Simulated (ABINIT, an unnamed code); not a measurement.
# A GW chain in ABINIT: Na3P (P6_3/mmc), part 2 of 3

Aim: the G0W0 gap of Na3P (P6_3/mmc) on LDA, step by step.

ABINIT 10.8.3; LDA and many-body steps on it, plane waves. Known limits of the many-body steps: not at the basis limit; screening runs away on this mesh; coarse k mesh.

So far. Step 2 (Ground state): The gap is direct, at Γ.

## Step 3: Bands along the symmetry lines

Level of this step: DFT, LDA, plane waves, norm-conserving pseudopotentials (ABINIT).

Levels along a band path, at the cheap level, show where the edges lie and whether the meshes to come will hold them.

Input file run.abi:

```
acell 3*1.0 Angstrom
rprim 
  4.979999999973 0.000000000006 0.000000000000
  -2.489999999992 4.312806510820 0.000000000000
  0.000000000000 0.000000000000 8.797000000000
ntypat 2
znucl 11 15
natom 8
typat 1 1 1 1 1 1 2 2
xred 
  0.000000000000 0.000000000000 0.250000000000
  0.000000000000 0.000000000000 0.750000000000
  0.333333333333 0.666666666667 0.583000000000
  0.666666666667 0.333333333333 0.083000000000
  0.333333333333 0.666666666667 0.917000000000
  0.666666666667 0.333333333333 0.417000000000
  0.333333333333 0.666666666667 0.250000000000
  0.666666666667 0.333333333333 0.750000000000
pp_dirpath "pseudos"
pseudos "Na.upf, P.upf"
ecut 38
iscf -2
irdden 1
kptopt 0
nkpt 39
kpt 
  0.00000000 0.00000000 0.00000000
  0.12500000 0.00000000 0.00000000
  0.25000000 0.00000000 0.00000000
  0.37500000 0.00000000 0.00000000
  0.50000000 0.00000000 0.00000000
  0.45833333 0.08333333 0.00000000
  0.41666666 0.16666666 0.00000000
  0.37500000 0.25000000 0.00000000
  0.33333333 0.33333333 0.00000000
  0.25000000 0.25000000 0.00000000
  0.16666666 0.16666666 0.00000000
  0.08333333 0.08333333 0.00000000
  0.00000000 0.00000000 0.00000000
  0.00000000 0.00000000 0.12500000
  0.00000000 0.00000000 0.25000000
  0.00000000 0.00000000 0.37500000
  0.00000000 0.00000000 0.50000000
  0.12500000 0.00000000 0.50000000
  0.25000000 0.00000000 0.50000000
  0.37500000 0.00000000 0.50000000
  0.50000000 0.00000000 0.50000000
  0.45833333 0.08333333 0.50000000
  0.41666666 0.16666666 0.50000000
  0.37500000 0.25000000 0.50000000
  0.33333333 0.33333333 0.50000000
  0.25000000 0.25000000 0.50000000
  0.16666666 0.16666666 0.50000000
  0.08333333 0.08333333 0.50000000
  0.00000000 0.00000000 0.50000000
  0.50000000 0.00000000 0.50000000
  0.50000000 0.00000000 0.37500000
  0.50000000 0.00000000 0.25000000
  0.50000000 0.00000000 0.12500000
  0.50000000 -0.00000000 0.00000000
  0.33333333 0.33333333 0.50000000
  0.33333333 0.33333333 0.37500000
  0.33333333 0.33333333 0.25000000
  0.33333333 0.33333333 0.12500000
  0.33333333 0.33333333 0.00000000
istwfk *1
nband 39
nbdbuf 2
tolwfr 1e-08
nstep 40
prtwf 0
prtvol 0
indata_prefix "in"
outdata_prefix "out"
tmpdata_prefix "tmp"
```

Started as:

```console
> OMP_NUM_THREADS=1 mpirun -n 4 abinit run.abi > log
```

Numbers of over 12 decimals in the logs are rounded to 6 here.

Log:

```text
.Version 10.8.3 of ABINIT. v10.8.2 released Aug 2026.

 Symmetries : space group P6_3/m m c (#194); Bravais hP (primitive hexag.)
[... echo of the input left out ...]
== DATASET  1 ==================================================================
-   mpi_nproc: 4, omp_nthreads: 1 (-1 if OMP is not activated)

--- !DatasetInfo
iteration_state: {dtset: 1, }
dimensions: {natom: 8, nkpt: 39, mband: 39, nsppol: 1, nspinor: 1, nspden: 1, mpw: 14340, }
cutoff_energies: {ecut:  38.0, pawecutdg:  -1.0, }
electrons: {nelect:   6.40000000E+01, charge:   0.00000000E+00, occopt:   1.00000000E+00, tsmear:   1.00000000E-02, }

 Real(R)+Recip(G) space primitive vectors, cartesian coordinates (Bohr,Bohr^-1):
 R(1)=  9.4108361  0.0000000  0.0000000  G(1)=  0.1062605  0.0613495  0.0000000
 R(2)= -4.7054181  8.1500231  0.0000000  G(2)=  0.0000000  0.1226990  0.0000000
 R(3)=  0.0000000  0.0000000 16.6239207  G(3)=  0.0000000  0.0000000  0.0601543
 Unit cell volume ucvol=  1.2750303E+03 bohr^3
 Angles (23,13,12)=  9.00000000E+01  9.00000000E+01  1.20000000E+02 degrees

 getcut: wavevector=  0.0000  0.0000  0.0000  ngfft=  54  54  96
         ecut(hartree)=     38.000   => boxcut(ratio)=   2.06827

--- Pseudopotential description ------------------------------------------------
- Na Generated using ONCVPSP code by D. R. Hamann
- 11.00000   9.00000  180309                  znucl, zion, pspdat
12 -1012 1 -1 1968                            pspcod,pspxc,lmax,lloc,mmax
     nproj     2     2     0
  pspatm : epsatm=    9.37365322
         --- l  ekb(1:nproj) -->
             0    2.664741   -0.674314
             1   -6.796556   -2.419774
 pspatm: atomic psp has been read  and splines computed

- P Generated using ONCVPSP code by D. R. Hamann
- 15.00000   5.00000  180309                  znucl, zion, pspdat
12 -1012 2 -1 1298                            pspcod,pspxc,lmax,lloc,mmax
     nproj     2     2     2
  pspatm : epsatm=    7.03163270
         --- l  ekb(1:nproj) -->
             0    6.795192    1.078292
[...]
pspatm: atomic psp has been read  and splines computed

--------------------------------------------------------------------------------

================================================================================
 prteigrs : about to open file out_EIG
 Non-SCF case, kpt    1 (  0.00000  0.00000  0.00000), residuals and eigenvalues=
  2.30E-09  5.15E-09  2.47E-09  7.46E-09  3.23E-09  4.58E-09  6.92E-09  3.28E-09
  6.51E-09  5.45E-09  1.97E-09  3.81E-09  2.37E-09  3.62E-09  3.27E-09  8.43E-09
  3.83E-09  5.45E-09  6.30E-09  3.53E-09  3.14E-09  5.39E-09  2.12E-09  3.25E-09
[...]
7.89E-09  8.80E-09  7.04E-09  4.17E-09  4.26E-09  1.45E-08  6.78E-09
 -1.8337E+00 -1.8335E+00 -1.8334E+00 -1.8332E+00 -1.8220E+00 -1.8220E+00
 -8.2490E-01 -8.2460E-01 -8.2460E-01 -8.2449E-01 -8.2411E-01 -8.2411E-01
[...]
--- !ResultsGS
iteration_state: {dtset: 1, }
comment   : Summary of ground state results
lattice_vectors:
- [  9.4108361,   0.0000000,   0.0000000, ]
- [ -4.7054181,   8.1500231,   0.0000000, ]
- [  0.0000000,   0.0000000,  16.6239207, ]
lattice_lengths: [   9.41084,    9.41084,   16.62392, ]
lattice_angles: [ 90.000,  90.000, 120.000, ] # degrees, (23, 13, 12)
lattice_volume:   1.2750303E+03
convergence: {deltae:  0.000E+00, res2:  0.000E+00, residm:  9.988E-09, diffor:  0.000E+00, }
etotal    :  -2.87700404E+02
entropy   :   0.00000000E+00
fermie    :   5.01679618E-02
cartesian_stress_tensor: null
pressure_GPa: null
xred      :
- [ -5.5511E-17,  -5.5511E-17,   2.5000E-01, Na]
- [ -5.5511E-17,  -5.5511E-17,   7.5000E-01, Na]
- [  3.3333E-01,   6.6667E-01,   5.8300E-01, Na]
- [  6.6667E-01,   3.3333E-01,   8.3000E-02, Na]
- [  3.3333E-01,   6.6667E-01,   9.1700E-01, Na]
- [  6.6667E-01,   3.3333E-01,   4.1700E-01, Na]
- [  3.3333E-01,   6.6667E-01,   2.5000E-01,  P]
- [  6.6667E-01,   3.3333E-01,   7.5000E-01,  P]
cartesian_forces: null
force_length_stats: {min: null, max: null, mean: null, }

 Integrated electronic density in atomic spheres:
 ------------------------------------------------
 Atom  Sphere_radius  Integrated_density
[...]
================================================================================

 ----iterations are completed or convergence reached----

 Mean square residual over all n,k,spin=   50.189E-10; max=  99.880E-10
 reduced coordinates (array xred) for    8 atoms
[...]
0.333333333333      0.666666666667      0.250000000000
       0.666666666667      0.333333333333      0.750000000000

 cartesian coordinates (angstrom) at end:
    1     -0.000000    -0.000000     2.199250
    2     -0.000000    -0.000000     6.597750
    3     -3.67e-12     2.875204     5.128651
[...]
7     -3.67e-12     2.875204     2.199250
    8      2.490000     1.437602     6.597750
 length scales=  1.889726125908  1.889726125908  1.889726125908 bohr
              =  1.000000000000  1.000000000000  1.000000000000 angstroms
 prteigrs : about to open file out_EIG
 Eigenvalues (hartree) for nkpt=  39  k points:
 kpt#   1, nband= 39, wtk=  1.00000, kpt=  0.0000  0.0000  0.0000 (reduced coord)
[...]
kpt#   2, nband= 39, wtk=  1.00000, kpt=  0.1250  0.0000  0.0000 (reduced coord)
[...]
kpt#   3, nband= 39, wtk=  1.00000, kpt=  0.2500  0.0000  0.0000 (reduced coord)
[...]
kpt#  38, nband= 39, wtk=  1.00000, kpt=  0.3333  0.3333  0.1250 (reduced coord)
[...]
0.11711    0.17758    0.18560    0.18560    0.21575    0.21575    0.25191
 kpt#  39, nband= 39, wtk=  1.00000, kpt=  0.3333  0.3333  0.0000 (reduced coord)
[...]
-0.82110   -0.82110   -0.81422   -0.81413   -0.81126   -0.81126   -0.81121   -0.81121
  -0.24045   -0.24045   -0.01292   -0.00401   -0.00401    0.01213    0.02138    0.02138
   0.11438    0.17978    0.20108    0.20108    0.20285    0.20285    0.24720

== END DATASET(S) ==============================================================
================================================================================

 -outvars: echo values of variables after computation  --------
            nband          39
             nkpt          39
          spgroup         194
 [... the other variables as echoed above ...]

 Calculation completed.
```

Numbers from this step:

| Item | Value |
| --- | --- |
| gap | 0.3293 eV |
| k of the valence top | 0, 0, 0 |
| k of the conduction bottom | 0, 0, 0 |
| least direct gap | 0.3293 eV |

The gap is 0.329 eV, as in the run before at this level.

The electronic bands at the labelled points (eV, zero at the top of the highest filled band):

| point | band 29 | band 30 | band 31 | band 32 | band 33 | band 34 | band 35 | band 36 |
| --- | --- | --- | --- | --- | --- | --- | --- | --- |
| Γ | -0.13 | -0.13 | 0.00 | 0.00 | 0.33 | 2.28 | 4.11 | 4.51 |
| halfway | -1.11 | -0.39 | -0.22 | -0.11 | 1.75 | 2.95 | 3.00 | 4.12 |
| M | -1.14 | -0.61 | -0.58 | -0.24 | 2.06 | 2.29 | 2.61 | 4.31 |
| halfway | -1.04 | -1.00 | -0.63 | -0.62 | 1.92 | 2.92 | 3.20 | 4.11 |
| K | -1.47 | -1.04 | -0.78 | -0.78 | 1.75 | 3.53 | 4.11 | 4.11 |
| halfway | -1.25 | -0.55 | -0.32 | -0.25 | 2.06 | 2.74 | 3.60 | 3.71 |
| Γ | -0.13 | -0.13 | 0.00 | 0.00 | 0.33 | 2.28 | 4.11 | 4.51 |
| halfway | -0.11 | -0.11 | -0.02 | -0.02 | 1.04 | 2.21 | 4.00 | 4.33 |
| A | -0.07 | -0.07 | -0.07 | -0.07 | 1.80 | 1.80 | 4.01 | 4.01 |
| halfway | -0.69 | -0.69 | -0.26 | -0.26 | 2.24 | 2.24 | 3.69 | 3.69 |
| L | -0.58 | -0.58 | -0.43 | -0.43 | 1.75 | 1.75 | 3.62 | 3.62 |
| halfway | -0.96 | -0.96 | -0.43 | -0.43 | 2.13 | 2.13 | 3.67 | 3.67 |
| H | -1.43 | -1.43 | -0.39 | -0.39 | 2.67 | 2.67 | 2.90 | 2.90 |
| halfway | -0.69 | -0.69 | -0.44 | -0.44 | 2.37 | 2.37 | 3.69 | 3.69 |
| A | -0.07 | -0.07 | -0.07 | -0.07 | 1.80 | 1.80 | 4.01 | 4.01 |
| jump to L | -0.58 | -0.58 | -0.43 | -0.43 | 1.75 | 1.75 | 3.62 | 3.62 |
| halfway | -0.94 | -0.54 | -0.49 | -0.30 | 1.67 | 2.18 | 3.26 | 3.66 |
| M | -1.14 | -0.61 | -0.58 | -0.24 | 2.06 | 2.29 | 2.61 | 4.31 |
| jump to H | -1.43 | -1.43 | -0.39 | -0.39 | 2.67 | 2.67 | 2.90 | 2.90 |
| halfway | -1.60 | -1.17 | -0.57 | -0.57 | 2.03 | 3.28 | 3.28 | 3.29 |
| K | -1.47 | -1.04 | -0.78 | -0.78 | 1.75 | 3.53 | 4.11 | 4.11 |

## Step 4: Empty states on the mesh, 3×3×1 mesh, 136 bands

The sums over transitions need many empty states on a uniform mesh; this step solves for them.

Input file run.abi:

```
acell 3*1.0 Angstrom
rprim 
  4.979999999973 0.000000000006 0.000000000000
  -2.489999999992 4.312806510820 0.000000000000
  0.000000000000 0.000000000000 8.797000000000
ntypat 2
znucl 11 15
natom 8
typat 1 1 1 1 1 1 2 2
xred 
  0.000000000000 0.000000000000 0.250000000000
  0.000000000000 0.000000000000 0.750000000000
  0.333333333333 0.666666666667 0.583000000000
  0.666666666667 0.333333333333 0.083000000000
  0.333333333333 0.666666666667 0.917000000000
  0.666666666667 0.333333333333 0.417000000000
  0.333333333333 0.666666666667 0.250000000000
  0.666666666667 0.333333333333 0.750000000000
pp_dirpath "pseudos"
pseudos "Na.upf, P.upf"
ecut 38
ngkpt 3 3 1
nshiftk 1
shiftk 0 0 0
kptopt 1
chksymbreak 0
iscf -2
irdden 1
istwfk *1
nband 136
nbdbuf 12
tolwfr 1e-09
nstep 60
prtvol 0
indata_prefix "in"
outdata_prefix "out"
tmpdata_prefix "tmp"
```

Log:

```text
.Version 10.8.3 of ABINIT. v10.8.2 released Aug 2026.

 Symmetries : space group P6_3/m m c (#194); Bravais hP (primitive hexag.)
[... echo of the input left out ...]
== DATASET  1 ==================================================================
-   mpi_nproc: 4, omp_nthreads: 1 (-1 if OMP is not activated)
-    --> not optimal distribution: autoparal keyword recommended in input file <--

--- !DatasetInfo
iteration_state: {dtset: 1, }
dimensions: {natom: 8, nkpt: 3, mband: 136, nsppol: 1, nspinor: 1, nspden: 1, mpw: 14295, }
cutoff_energies: {ecut:  38.0, pawecutdg:  -1.0, }
electrons: {nelect:   6.40000000E+01, charge:   0.00000000E+00, occopt:   1.00000000E+00, tsmear:   1.00000000E-02, }

 Real(R)+Recip(G) space primitive vectors, cartesian coordinates (Bohr,Bohr^-1):
 R(1)=  9.4108361  0.0000000  0.0000000  G(1)=  0.1062605  0.0613495  0.0000000
 R(2)= -4.7054181  8.1500231  0.0000000  G(2)=  0.0000000  0.1226990  0.0000000
 R(3)=  0.0000000  0.0000000 16.6239207  G(3)=  0.0000000  0.0000000  0.0601543
 Unit cell volume ucvol=  1.2750303E+03 bohr^3
 Angles (23,13,12)=  9.00000000E+01  9.00000000E+01  1.20000000E+02 degrees

 getcut: wavevector=  0.0000  0.0000  0.0000  ngfft=  54  54  96
         ecut(hartree)=     38.000   => boxcut(ratio)=   2.06827

--- Pseudopotential description ------------------------------------------------
- Na Generated using ONCVPSP code by D. R. Hamann
- 11.00000   9.00000  180309                  znucl, zion, pspdat
12 -1012 1 -1 1968                            pspcod,pspxc,lmax,lloc,mmax
     nproj     2     2     0
  pspatm : epsatm=    9.37365322
         --- l  ekb(1:nproj) -->
             0    2.664741   -0.674314
             1   -6.796556   -2.419774
 pspatm: atomic psp has been read  and splines computed

- P Generated using ONCVPSP code by D. R. Hamann
- 15.00000   5.00000  180309                  znucl, zion, pspdat
12 -1012 2 -1 1298                            pspcod,pspxc,lmax,lloc,mmax
     nproj     2     2     2
  pspatm : epsatm=    7.03163270
         --- l  ekb(1:nproj) -->
             0    6.795192    1.078292
[...]
pspatm: atomic psp has been read  and splines computed

--------------------------------------------------------------------------------

================================================================================
 prteigrs : about to open file out_EIG
 Non-SCF case, kpt    1 (  0.00000  0.00000  0.00000), residuals and eigenvalues=
  3.88E-10  3.04E-10  3.29E-10  2.91E-10  3.13E-10  2.93E-10  3.93E-10  2.35E-10
  5.58E-10  2.68E-10  2.48E-10  4.12E-10  3.20E-10  2.90E-10  3.55E-10  4.06E-10
  3.20E-10  2.39E-10  2.88E-10  2.22E-10  1.77E-10  2.44E-10  2.50E-10  2.69E-10
[...]
-1.8337E+00 -1.8335E+00 -1.8334E+00 -1.8332E+00 -1.8220E+00 -1.8220E+00
 -8.2490E-01 -8.2460E-01 -8.2460E-01 -8.2449E-01 -8.2411E-01 -8.2411E-01
 -8.2317E-01 -8.2317E-01 -8.2266E-01 -8.2266E-01 -8.2159E-01 -8.2111E-01
[...]
1.1426E+00  1.1426E+00  1.1446E+00  1.1754E+00  1.2260E+00  1.2260E+00
  1.2324E+00  1.2324E+00  1.2335E+00  1.2335E+00  1.2437E+00  1.2449E+00
  1.2449E+00  1.2555E+00  1.2693E+00  1.2712E+00
 prteigrs : prtvol=0 or 1, do not print more k-points.

--- !ResultsGS
iteration_state: {dtset: 1, }
comment   : Summary of ground state results
lattice_vectors:
- [  9.4108361,   0.0000000,   0.0000000, ]
- [ -4.7054181,   8.1500231,   0.0000000, ]
- [  0.0000000,   0.0000000,  16.6239207, ]
lattice_lengths: [   9.41084,    9.41084,   16.62392, ]
lattice_angles: [ 90.000,  90.000, 120.000, ] # degrees, (23, 13, 12)
lattice_volume:   1.2750303E+03
convergence: {deltae:  0.000E+00, res2:  0.000E+00, residm:  9.914E-10, diffor:  0.000E+00, }
etotal    :  -2.87700404E+02
entropy   :   0.00000000E+00
fermie    :   5.01679618E-02
cartesian_stress_tensor: null
pressure_GPa: null
xred      :
- [ -5.5511E-17,  -5.5511E-17,   2.5000E-01, Na]
- [ -5.5511E-17,  -5.5511E-17,   7.5000E-01, Na]
- [  3.3333E-01,   6.6667E-01,   5.8300E-01, Na]
- [  6.6667E-01,   3.3333E-01,   8.3000E-02, Na]
- [  3.3333E-01,   6.6667E-01,   9.1700E-01, Na]
- [  6.6667E-01,   3.3333E-01,   4.1700E-01, Na]
- [  3.3333E-01,   6.6667E-01,   2.5000E-01,  P]
- [  6.6667E-01,   3.3333E-01,   7.5000E-01,  P]
cartesian_forces: null
force_length_stats: {min: null, max: null, mean: null, }

 Integrated electronic density in atomic spheres:
 ------------------------------------------------
 Atom  Sphere_radius  Integrated_density
[...]
================================================================================

 ----iterations are completed or convergence reached----

 Mean square residual over all n,k,spin=   40.340E-11; max=  99.136E-11
 reduced coordinates (array xred) for    8 atoms
[...]
0.333333333333      0.666666666667      0.250000000000
       0.666666666667      0.333333333333      0.750000000000

 cartesian coordinates (angstrom) at end:
    1     -0.000000    -0.000000     2.199250
    2     -0.000000    -0.000000     6.597750
[...]
7     -3.67e-12     2.875204     2.199250
    8      2.490000     1.437602     6.597750
 length scales=  1.889726125908  1.889726125908  1.889726125908 bohr
              =  1.000000000000  1.000000000000  1.000000000000 angstroms
 prteigrs : about to open file out_EIG
 Eigenvalues (hartree) for nkpt=   3  k points:
 kpt#   1, nband=136, wtk=  0.11111, kpt=  0.0000  0.0000  0.0000 (reduced coord)
[...]
1.14264    1.14264    1.14462    1.17538    1.22601    1.22601    1.23244    1.23245
   1.23351    1.23351    1.24367    1.24485    1.24489    1.25552    1.26928    1.27120
 prteigrs : prtvol=0 or 1, do not print more k-points.

== END DATASET(S) ==============================================================
================================================================================

 -outvars: echo values of variables after computation  --------
            nband         136
             nkpt           3
          spgroup         194
 [... the other variables as echoed above ...]

 Calculation completed.
```

Numbers from this step:

```yaml
gap: 0.3293 eV
k_of_the_valence_top: 0, 0, 0
k_of_the_conduction_bottom: 0, 0, 0
least_direct_gap: 0.3293 eV
k_points_computed: 3
lowest_point_of_the_top_converged_band_above_the_valence_top: 30.62 eV
```

On this mesh the gap is 0.329 eV.

## Step 5: Screening, 3×3×1 mesh, 124 bands, screening to 98 eV

The RPA dielectric matrix is built and inverted for each q.

This step: RPA screening on LDA, plane waves, norm-conserving pseudopotentials.

run.abi, as its differences from that of step 4:

```diff
@@ -26,10 +26,11 @@
 chksymbreak 0
-iscf -2
-irdden 1
 istwfk *1
-nband 136
-nbdbuf 12
-tolwfr 1e-09
-nstep 60
-prtvol 0
+occopt 1
+irdwfk 1
+optdriver 3
+nband 124
+ecuteps 3.6
+inclvkb 2
+awtr 1
+symchi 1
 indata_prefix "in"
```

Log:

```text
.Version 10.8.3 of ABINIT. v10.8.2 released Aug 2026.

 Symmetries : space group P6_3/m m c (#194); Bravais hP (primitive hexag.)
[... echo of the input left out ...]
== DATASET  1 ==================================================================
-   mpi_nproc: 4, omp_nthreads: 1 (-1 if OMP is not activated)

--- !DatasetInfo
iteration_state: {dtset: 1, }
dimensions: {natom: 8, nkpt: 3, mband: 124, nsppol: 1, nspinor: 1, nspden: 1, mpw: 14295, }
cutoff_energies: {ecut:  38.0, pawecutdg:  -1.0, }
electrons: {nelect:   6.40000000E+01, charge:   0.00000000E+00, occopt:   1.00000000E+00, tsmear:   1.00000000E-02, }

 SCREENING: Calculation of the susceptibility and dielectric matrices

 Based on a program developped by R.W. Godby, V. Olevano, G. Onida, and L. Reining.
 Incorporated in ABINIT by V. Olevano, G.-M. Rignanese, and M. Torrent.
.Using double precision arithmetic ; gwpc =  8

[... cell and pseudopotentials left out ...]
--------------------------------------------------------------------------------

 ==== K-mesh for the wavefunctions ====
 Number of points in the irreducible wedge :     3
[... list of points left out ...]
 Together with 24 symmetry operations and time-reversal symmetry
 yields     9 points in the full Brillouin Zone.

 ==== Q-mesh for the screening function ====
 Number of points in the irreducible wedge :     3
[... list of points left out ...]
 Together with 24 symmetry operations and time-reversal symmetry
 yields     9 points in the full Brillouin Zone.

 setmesh: FFT mesh size selected  =    30x   30x   64
          total number of points  =        57600

 vcoul_init : cutoff-mode = AUXILIARY_FUNCTION
 q-points for optical limit:   1
     1)      0.000010    0.000020    0.000030

- screening: taking advantage of time-reversal symmetry
- Maximum band index for partially occupied states nbvw = 32
- Remaining bands to be divided among processors   nbcw = 92
- Number of bands treated by each node ~23

 Number of electrons calculated from density =   64.0000; Expected =   64.0000
 average of density, n =  0.050195
 r_s =    1.6817
 omega_plasma =   21.6115 [eV]

 calculating chi0 at frequencies [eV] :
  1    0.000000E+00    0.000000E+00
  2    0.000000E+00    2.161152E+01

--------------------------------------------------------------------------------
  q-point number  1        q = ( 0.000000, 0.000000, 0.000000) [r.l.u.]
--------------------------------------------------------------------------------
[... chi0 elements left out ...]
 For q-point:  0.000010 0.000020 0.000030
  dielectric constant = 212.2974
  dielectric constant without local fields = 241.8842

  Average fulfillment of the sum rule on Im[epsilon] for q-point    1 :     31.58  [%]
[... wings left out ...]
  q-point number  2        q = ( 0.333333, 0.000000, 0.000000) [r.l.u.]
--------------------------------------------------------------------------------
[... chi0 elements left out ...]
  Average fulfillment of the sum rule on Im[epsilon] for q-point    2 :     33.63  [%]

 [... 1 further q-points ...]
```

This step gave:

* ε∞ with local fields, on this mesh, along the program's q direction: 212.3
* the same without local fields: 241.9
* plasma frequency: 21.61 eV
* plane waves in the screening matrix: 393

Local fields lower ε∞ by 12 %. The value itself is an artefact of the mesh, where one narrow direct gap carries too much weight.

(Part 2 of 3 ends here.)

[Paths, hosts, dates, memory and timing lines, banners, echoed tables and standing remarks are left out of the program output.]

[Logs are printed without paths, hosts, clocks, repeated set-up lines and the standing remarks that a program may print on its own settings, such as how far it seeks lower states.]

[Runs of the session that timed out or met a known fault of the program may be left out.]

[Hosts, paths, dates, database ids (printed as entryN), source tags and the programs' standing remarks are cut or masked in the printed files.]

[G0W0 gaps are taken among the corrected bands and points alone; a level outside them can change the order at an edge.]

[Where the unnamed code stands beside ABINIT at settings called matched, ABINIT's density can come from a denser mesh and the files from another edition; pairs whose starting gaps differed by over 0.03 eV were left out, so agreement reads better than it is.]
